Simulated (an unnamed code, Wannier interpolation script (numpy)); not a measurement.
# FeNi: Hall response at cheaper and tighter settings

Cheaper and tighter settings are run for FeNi. Which results move, and what do they cost?

Calculated with the unnamed code; PBE, plane waves, spinors with spin–orbit coupling; Wannier interpolation.

This is a report of a sequence of runs, with most program output left out.

### 1. The starting structure

It takes space group P4/mmm (No. 123, tetragonal). The conventional cell has a = 2.533 Å, b = 2.533 Å, c = 3.582 Å, α = 90.00°, β = 90.00°, γ = 90.00°. Fe has 8 Ni at 2.53 Å and 4 Fe at 2.53 Å nearest. Ni has 8 Fe at 2.53 Å and 4 Ni at 2.53 Å nearest. Farther neighbours are not listed.

The cell is taken from the Crystallography Open Database. 

### 2. SCF on spinors, the unnamed code

Anomalous and spin Hall currents need spin–orbit coupling here, so the states are spinors from the start. The run fixes the density and the energy scale for the windows of the Wannier step. With the coupling on, the direction of the moments lowers the symmetry and decides which components may be finite. A path through the zone is solved too, as a test for the model.

Starting order: parallel moments, majority spin along (0.00, 0.00, 1.00).

Input file input.yaml:

```yaml
crystal:
  lattice:
    - [2.533, 0.0, 0.0]
    - [0.0, 2.533, 0.0]
    - [0.0, 0.0, 3.582]
  atoms:
    - { symbol: Fe, position: [0.0, 0.0, 0.0], spin: 2.8, spin_axis: [0.0, 0.0, 1.0] }
    - { symbol: Ni, position: [0.5, 0.5, 0.5], spin: 1.0, spin_axis: [0.0, 0.0, 1.0] }
kpoints:
  mp_grid: { grid: [7, 7, 5] }
  band_path:
    path:
      - [0.0, 0.0, 0.0]
      - [0.0, 0.5, 0.0]
      - [0.5, 0.5, 0.0]
      - [0.0, 0.0, 0.0]
      - [0.0, 0.0, 0.5]
      - [0.0, 0.5, 0.5]
    npoints: 15
scf:
  occupations: { method: fermi_dirac, width: 0.05 }
  n_extra_bands: 20
  max_iter: 120
hamiltonian:
  xc: pbe
  pseudopotentials: { kind: nc_fr }
magnetization:
  noncollinear: true
  spin_orbit: true
basis:
  ecutwfc: 930.0
output:
  write_bands: true
  eigenvalues: true
checkpoint:
  write: ck
```

On the command line:

```
$ dft run input.yaml --threads 2 --pin off --max-ram 5120MiB --backend cpu --events-out ev --progress --plain --runs-dir out
```

Wall time 35 s (2 threads of Arm Neoverse V2, shared host); peak memory 0.49 GiB; 70 s of CPU time.

Read from the output:

| Item | Value |
| --- | --- |
| Fermi energy | 18.04 eV |
| magnetization | 3.342 μB |

The run ends ferromagnetic, in the typed pattern.

The cutoff lies under the one recommended for these potentials, to save time; total energies need not be converged at it.

### 3. The Wannier set

The dense sums are done on a tight-binding model made from this coarse mesh. The frozen window covers the Fermi energy, where the model has to be best; the outer window reaches high to give the trial orbitals states to project on.

Trial orbitals: Fe 4s, Fe 4p, Fe 3d, Ni 4s, Ni 4p and Ni 3d (36 spinor functions). The windows are counted from the Fermi energy of the run before: outer to 48.0 eV above it, frozen to 2.0 eV.

input.yaml, the sections that differ from step 2:

```yaml
kpoints:
  mp_grid: { grid: [7, 7, 5] }
checkpoint:
  read: ck
  post_process_only: true
output:
  wannier:
    kmesh: [5, 5, 3]
    projections:
      - { species: Fe, l: s, shell: 4 }
      - { species: Fe, l: p, shell: 4 }
      - { species: Fe, l: d, shell: 3 }
      - { species: Ni, l: s, shell: 4 }
      - { species: Ni, l: p, shell: 4 }
      - { species: Ni, l: d, shell: 3 }
    seedname: w
    disentanglement:
      window: [9.12, 66.04]
      frozen_window: [9.12, 20.04]
      conv_tol: 1.0e-07
      mix: 1.0
    minimise: true
    conv_tol: 1.0e-05
    max_iter: 1500
    write_tb: true
    ahc: { kmesh: [20, 20, 12], sigma_tolerance_s_per_cm: 10.0 }
# crystal, scf, hamiltonian, magnetization, basis: as in step 2
```

Run time: 1.9 min. Hardware: 2 threads; peak memory 0.56 GiB.

This step gave:

| Quantity | Value |
| --- | --- |
| gauge-invariant spread | 19.41 Å² |
| total spread | 24.71 Å² |
| line searches of the spread | 49 |
| subspace iterations | 54 |
| mean miss of frozen states between mesh points | 0.007341 eV |

The run warns that some states missed the solver's threshold; the test on the path below shows whether that reached the model.

### 4. Berry-phase sums

The Berry curvature peaks sharply where spin–orbit coupling splits states near the Fermi energy, so the sum is repeated on finer meshes, and a temperature smooths the occupation step.

A script picks the subspace from the projections, lowers the spread by a short descent, and takes spin and orbital operators from the orthonormalised projections. Pairs of states closer than 0.02 eV are damped in the spin and orbital sums (the key broadening serves the optics alone). Meshes are rounded to multiples of the Wannier mesh, and the results are averaged over the point group, which imposes its zeros and equalities. The tops of the windows are set anew from the energies on the Wannier mesh. Vectors are given as (σ_yz, σ_zx, σ_xy). The axis is that of the majority spin, which the programs print as a positive magnetization (up less down electrons); the magnetic moment of electrons points against their spin, so papers that count along it give the other sign.

Input file berry.in:

```
seed = w
model = projections
fermi_energy = 18.03860
temperature = 200
threads = 2
electrons = 18
moments = -0.000 -0.000 2.623  0.000 -0.000 0.710
meshes = 15 15 9  35 35 21  50 50 30
reduce_mesh = true
outer_window = 9.12 62.45
frozen_window = 9.12 20.04
subspace_iterations = 15
spread_steps = 150
start = atomic
broadening = 0.2
plane = -0.5 -0.5 -0.0  1 0 0  0 1 0
plane_points = 61
node_window = 0.2
node_mesh = 14
tight_binding_limit = true
bands_file = bands.tsv
path = 0 0 0  0 0.5 0  0.5 0.5 0  0 0 0  0 0 0.5  0 0.5 0.5
check_window = 1.5
```

On the command line:

```
$ python berry.py berry.in
```

Run time: 42 s. Hardware: 2 threads; peak memory 0.45 GiB; 66 s of CPU time.

Counting electrons on the dense mesh moves the Fermi energy by +30 meV from the typed one; the mesh and smearing of the self-consistent run and the miss of the model all enter. All sums of the script use the moved value.

The model follows the run's bands within 1.5 eV of the Fermi energy to 24 meV r.m.s. and 183 meV at worst, inside the 50 and 400 meV that were set as limits.

On the meshes from coarse to fine the Hall conductivity along the spin axis at 200 K reads -161, -162 and -148 S/cm. The last step changes it by about 9 %.

On the meshes from coarse to fine the spin Hall component z:xy at 200 K reads 99, 115 and 95 (hbar/e) S/cm. The last step changes it by about 21 %, so the sum is not converged.

T = 200 K, mesh [50, 50, 30]. The anomalous Hall conductivity, xy by shift of the Fermi energy, zero at the neutral filling:

```csv
shift of the Fermi energy (eV),"anomalous Hall conductivity, xy (S/cm)"
-1.50,344
-1.40,910
-1.30,244
-1.20,-174
-1.10,-3144
-1.00,-3167
-0.90,-1657
-0.80,-1325
-0.65,-930
-0.55,-876
-0.45,-737
-0.35,-458
-0.25,-295
-0.15,-264
-0.05,-196
0.00,-148
0.05,-151
0.15,-160
0.25,-47.7
0.35,-34.9
0.45,152
0.55,255
0.65,120
0.80,238
0.90,290
1.00,-143
1.10,127
1.20,473
1.30,175
1.40,-221
1.50,490
```

T = 200 K, mesh [50, 50, 30]. Spin Hall conductivity, z:xy against shift of the Fermi energy, zero at the neutral filling:

```csv
shift of the Fermi energy (eV),"spin Hall conductivity, z:xy ((hbar/e) S/cm)"
-1.50,-290
-1.40,178
-1.30,349
-1.20,627
-1.10,1069
-1.00,684
-0.90,567
-0.80,666
-0.65,409
-0.55,194
-0.45,157
-0.35,143
-0.25,137
-0.15,128
-0.05,109
0.00,95.4
0.05,92.1
0.15,102
0.25,84.5
0.35,83.6
0.45,96.2
0.55,169
0.65,290
0.80,371
0.90,134
1.00,-65.3
1.10,81.6
1.20,280
1.30,108
1.40,-59.9
1.50,17.1
```

### 5. SCF on spinors, the unnamed code

The chain is run anew with the cutoff, the self-consistent mesh, the Wannier mesh and the top of the frozen window raised together, so their effects aren't told apart.

Starting order: parallel moments, majority spin along (0.00, 0.00, 1.00).

input.yaml, the sections that differ from step 3:

```yaml
kpoints:
  mp_grid: { grid: [8, 8, 6] }
  band_path:
    path:
      - [0.0, 0.0, 0.0]
      - [0.0, 0.5, 0.0]
      - [0.5, 0.5, 0.0]
      - [0.0, 0.0, 0.0]
      - [0.0, 0.0, 0.5]
      - [0.0, 0.5, 0.5]
    npoints: 15
basis:
  ecutwfc: 1070.0
output:
  write_bands: true
  eigenvalues: true
checkpoint:
  write: ck
# crystal, scf, hamiltonian, magnetization: as in step 3
```

On the command line:

```
$ dft run input.yaml --threads 2 --pin off --max-ram 5120MiB --backend cpu --events-out ev --progress --plain --runs-dir out
```

It took 71 s on 2 threads; peak memory 0.62 GiB.

Numbers from this step:

```
Fermi energy  : 18.00 eV
magnetization : 3.397 μB
```

The run ends ferromagnetic, in the typed pattern.

Against the run before, the free energy moves by -740 meV an atom.

### 6. The Wannier set

The Wannier step is made anew for this run.

Trial orbitals: Fe 4s, Fe 4p, Fe 3d, Ni 4s, Ni 4p and Ni 3d (36 spinor functions). The windows are counted from the Fermi energy of the run before: outer to 48.0 eV above it, frozen to 3.0 eV.

input.yaml, the sections that differ from step 5:

```yaml
kpoints:
  mp_grid: { grid: [8, 8, 6] }
checkpoint:
  read: ck
  post_process_only: true
output:
  wannier:
    kmesh: [5, 5, 4]
    projections:
      - { species: Fe, l: s, shell: 4 }
      - { species: Fe, l: p, shell: 4 }
      - { species: Fe, l: d, shell: 3 }
      - { species: Ni, l: s, shell: 4 }
      - { species: Ni, l: p, shell: 4 }
      - { species: Ni, l: d, shell: 3 }
    seedname: w
    disentanglement:
      window: [9.1, 66.0]
      frozen_window: [9.1, 21.0]
      conv_tol: 1.0e-07
      mix: 1.0
    minimise: true
    conv_tol: 1.0e-05
    max_iter: 1500
    write_tb: true
    ahc: { kmesh: [20, 20, 16], sigma_tolerance_s_per_cm: 25.0 }
# crystal, scf, hamiltonian, magnetization, basis: as in step 5
```

Wall time 2.8 min (2 threads); peak memory 1.2 GiB.

Numbers from this step:

```yaml
gauge_invariant_spread: 19.83 Å²
total_spread: 25.31 Å²
line_searches_of_the_spread: 68
subspace_iterations: 53
mean_miss_of_frozen_states_between_mesh_points: 0.006576 eV
```

The run warns that some states missed the solver's threshold; the test on the path below shows whether that reached the model.

### 7. Interpolation on dense meshes

The script again builds its own model from the overlaps and sums it.

Input file berry.in:

```
seed = w
model = projections
fermi_energy = 18.00445
temperature = 200
threads = 2
electrons = 18
moments = -0.000 -0.000 2.657  0.000 0.000 0.724
meshes = 15 15 12  30 30 24  50 50 40
reduce_mesh = true
outer_window = 9.1 64.36
frozen_window = 9.1 21.00
subspace_iterations = 15
spread_steps = 150
start = atomic
l_leaves_out = 2 5  # p shells of the metals
broadening = 0.1
plane = -0.5 -0.0 -0.5  1 0 0  0 0 1
plane_points = 61
node_window = 0.2
node_mesh = 14
tight_binding_limit = true
bands_file = bands.tsv
path = 0 0 0  0 0.5 0  0.5 0.5 0  0 0 0  0 0 0.5  0 0.5 0.5
check_window = 1.5
```

On the command line:

```
$ python berry.py berry.in
```

Elapsed: 50 s, on 2 threads; peak memory 0.43 GiB.

Counting electrons on the dense mesh moves the Fermi energy by +67 meV from the typed one; the mesh and smearing of the self-consistent run and the miss of the model all enter. All sums of the script use the moved value.

The model follows the run's bands within 1.5 eV of the Fermi energy to 14 meV r.m.s. and 107 meV at worst, inside the 50 and 400 meV that were set as limits.

On the meshes from coarse to fine the Hall conductivity along the spin axis at 200 K reads -169, -217 and -160 S/cm. The last step changes it by about 36 %, so the sum is not converged.

On the meshes from coarse to fine the spin Hall component z:xy at 200 K reads 96, 94 and 114 (hbar/e) S/cm. The last step changes it by about 17 %, so the sum is not converged.

### 8. The state with spin–orbit coupling, the unnamed code

Starting order: parallel moments, majority spin along (0.00, 0.00, 1.00).

input.yaml, the sections that differ from step 6:

```yaml
kpoints:
  mp_grid: { grid: [10, 10, 8] }
  band_path:
    path:
      - [0.0, 0.0, 0.0]
      - [0.0, 0.5, 0.0]
      - [0.5, 0.5, 0.0]
      - [0.0, 0.0, 0.0]
      - [0.0, 0.0, 0.5]
      - [0.0, 0.5, 0.5]
    npoints: 15
basis:
  ecutwfc: 1330.0
output:
  write_bands: true
  eigenvalues: true
checkpoint:
  write: ck
# crystal, scf, hamiltonian, magnetization: as in step 6
```

On the command line:

```
$ dft run input.yaml --threads 2 --pin off --max-ram 5120MiB --backend cpu --events-out ev --progress --plain --runs-dir out
```

The job ended after 2.1 min (2 threads; peak memory 1 GiB; 4.2 min of CPU time).

This step gave:

* Fermi energy: 18.07 eV
* magnetization: 3.373 μB

The run ends ferromagnetic, in the typed pattern.

Against the run before, the free energy moves by -75 meV an atom.

### 9. Overlaps and projections

Trial orbitals: Fe 4s, Fe 4p, Fe 3d, Ni 4s, Ni 4p and Ni 3d (36 spinor functions). The windows are counted from the Fermi energy of the run before: outer to 48.0 eV above it, frozen to 4.0 eV.

input.yaml, the sections that differ from step 8:

```yaml
kpoints:
  mp_grid: { grid: [10, 10, 8] }
checkpoint:
  read: ck
  post_process_only: true
output:
  wannier:
    kmesh: [7, 7, 5]
    projections:
      - { species: Fe, l: s, shell: 4 }
      - { species: Fe, l: p, shell: 4 }
      - { species: Fe, l: d, shell: 3 }
      - { species: Ni, l: s, shell: 4 }
      - { species: Ni, l: p, shell: 4 }
      - { species: Ni, l: d, shell: 3 }
    seedname: w
    disentanglement:
      window: [9.11, 66.07]
      frozen_window: [9.11, 22.07]
      conv_tol: 1.0e-07
      mix: 1.0
    minimise: true
    conv_tol: 1.0e-05
    max_iter: 1500
    write_tb: true
    ahc: { kmesh: [21, 21, 15], sigma_tolerance_s_per_cm: 10.0 }
# crystal, scf, hamiltonian, magnetization, basis: as in step 8
```

Elapsed: 5.9 min, on 2 threads; peak memory 3.2 GiB.

This step gave:

```yaml
gauge_invariant_spread: 20.53 Å²
total_spread: 26.20 Å²
line_searches_of_the_spread: 43
subspace_iterations: 67
mean_miss_of_frozen_states_between_mesh_points: 0.003671 eV
```

The run warns that some states missed the solver's threshold; the test on the path below shows whether that reached the model.

### 10. Berry-phase sums

Input file berry.in:

```
seed = w
model = projections
fermi_energy = 18.07357
temperature = 200
threads = 2
electrons = 18
moments = -0.000 -0.000 2.647  -0.000 -0.000 0.715
meshes = 14 14 10  35 35 25  49 49 35
reduce_mesh = true
outer_window = 9.11 66.06
frozen_window = 9.11 22.07
subspace_iterations = 15
spread_steps = 150
start = atomic
broadening = 0.1
plane = -0.5 -0.0 -0.5  1 0 0  0 0 1
plane_points = 61
node_window = 0.2
node_mesh = 14
tight_binding_limit = true
bands_file = bands.tsv
path = 0 0 0  0 0.5 0  0.5 0.5 0  0 0 0  0 0 0.5  0 0.5 0.5
check_window = 1.5
```

On the command line:

```
$ python berry.py berry.in
```

It took 69 s on 2 threads; peak memory 0.97 GiB.

The model follows the run's bands within 1.5 eV of the Fermi energy to 5.9 meV r.m.s. and 44 meV at worst, inside the 50 and 400 meV that were set as limits.

On the meshes from coarse to fine the Hall conductivity along the spin axis at 200 K reads -173, -152 and -169 S/cm. The last step changes it by about 10 %.

On the meshes from coarse to fine the spin Hall component z:xy at 200 K reads 96, 92 and 113 (hbar/e) S/cm. The last step changes it by about 19 %, so the sum is not converged.

### 11. Side by side

```csv
run,Hall conductivity along the spin axis (S/cm),spin Hall conductivity ((hbar/e) S/cm),"miss along the path near the Fermi energy, r.m.s. (eV)",core-minutes
"930 eV, SCF 7×7×5, Wannier 5×5×3",-148,95,0.0237,6.5
"1070 eV, SCF 8×8×6, Wannier 5×5×4",-160,114,0.0143,9.6
"1330 eV, SCF 10×10×8, Wannier 7×7×5",-169,113,0.00587,18
```

The runs together. The anomalous Hall conductivity by shift of the Fermi energy, zero at the neutral filling:

```csv
shift of the Fermi energy (eV),"930 eV, SCF 7×7×5, Wannier 5×5×3 (S/cm)","1070 eV, SCF 8×8×6, Wannier 5×5×4 (S/cm)","1330 eV, SCF 10×10×8, Wannier 7×7×5 (S/cm)"
-1.50,344,-6.1,-92.8
-1.40,910,745,679
-1.35,649,765,550
-1.25,42.1,-9.5,-268
-1.20,-174,-449,-524
-1.10,-3144,-2838,-2428
-1.00,-3167,-3445,-3019
-0.95,-2708,-2894,-2390
-0.85,-2126,-2751,-2109
-0.75,-872,-859,-820
-0.70,-661,-824,-724
-0.60,-830,-701,-774
-0.55,-876,-735,-785
-0.45,-737,-938,-713
-0.35,-458,-451,-545
-0.30,-377,-374,-402
-0.20,-258,-251,-260
-0.10,-236,-198,-190
-0.05,-196,-176,-186
0.00,-148,-160,-169
0.05,-151,-130,-159
0.10,-157,-68.5,-132
0.20,-27.1,-78.3,-108
0.30,-84.2,-165,-76.3
0.35,-34.9,-29.9,-91.3
0.45,152,61.4,149
0.55,255,59.2,466
0.60,161,263,360
0.70,633,644,461
0.75,647,570,548
0.85,292,618,118
0.95,72.9,-144,-122
1.00,-143,-194,-401
1.10,127,214,344
1.20,473,543,508
1.25,294,367,305
1.35,59.4,-178,-323
1.40,-221,-406,-271
1.50,490,150,-44.3
```

### 12. Outcome

| Property | Result |
| --- | --- |
| Hall conductivity along the spin axis, 930 eV, SCF 7×7×5, Wannier 5×5×3 | -148 S/cm |
| Hall conductivity along the spin axis, 1070 eV, SCF 8×8×6, Wannier 5×5×4 | -160 S/cm, in doubt |
| Hall conductivity along the spin axis, 1330 eV, SCF 10×10×8, Wannier 7×7×5 | -169 S/cm |

In words: From the first to the last of the runs compared the Hall conductivity along the spin axis goes from -148 to -169 S/cm, at 2.8 times the cost; the last two runs differ by about 9, less than the last mesh step of their own sums (57), so at the Fermi energy no effect of these settings is shown. In doubt for 930 eV, SCF 7×7×5, Wannier 5×5×3: the spin Hall value (not converged in the mesh; on the coarsest mesh the averaging over the point group removed a part that isn't small against it). In doubt for 1070 eV, SCF 8×8×6, Wannier 5×5×4: the Hall value (not converged in the mesh) and the spin Hall value (not converged in the mesh; on the coarsest mesh the averaging over the point group removed a part that isn't small against it). In doubt for 1330 eV, SCF 10×10×8, Wannier 7×7×5: the spin Hall value (not converged in the mesh; on the coarsest mesh the averaging over the point group removed a part that isn't small against it). The key l_leaves_out is set in some of the runs alone, so the orbital Hall values in their logs rest on different operators. The spin Hall value goes 95? → 114? → 113? (? marks a value in doubt). Even the last cutoff lies under the one recommended for the potentials. The net moment goes 3.34 → 3.40 → 3.37 μB, and the miss along the path 24 → 14 → 5.9 meV. Only the intrinsic part is computed; wherever there are carriers, scattering adds side-jump and skew parts of either sign. The typed magnetic state was kept; it was not shown to be the lowest, and a real sample may order otherwise.

[Logs and program files are shortened in this print: banners, set-up blocks, solver, clock and traceback lines can be left out without a mark of their own.]

[Logs are printed without paths, hosts, clocks, repeated set-up lines and the standing remarks that a program may print on its own settings, such as how far it seeks lower states.]

[Hosts, paths, dates, database ids (printed as entryN), source tags and the programs' standing remarks are cut or masked in the printed files.]

[Where a cell is said to come from a database of computed structures, the database is the Materials Project.]

[Lattice constants of own cells that a recipe calls measured were typed without a cited source.]
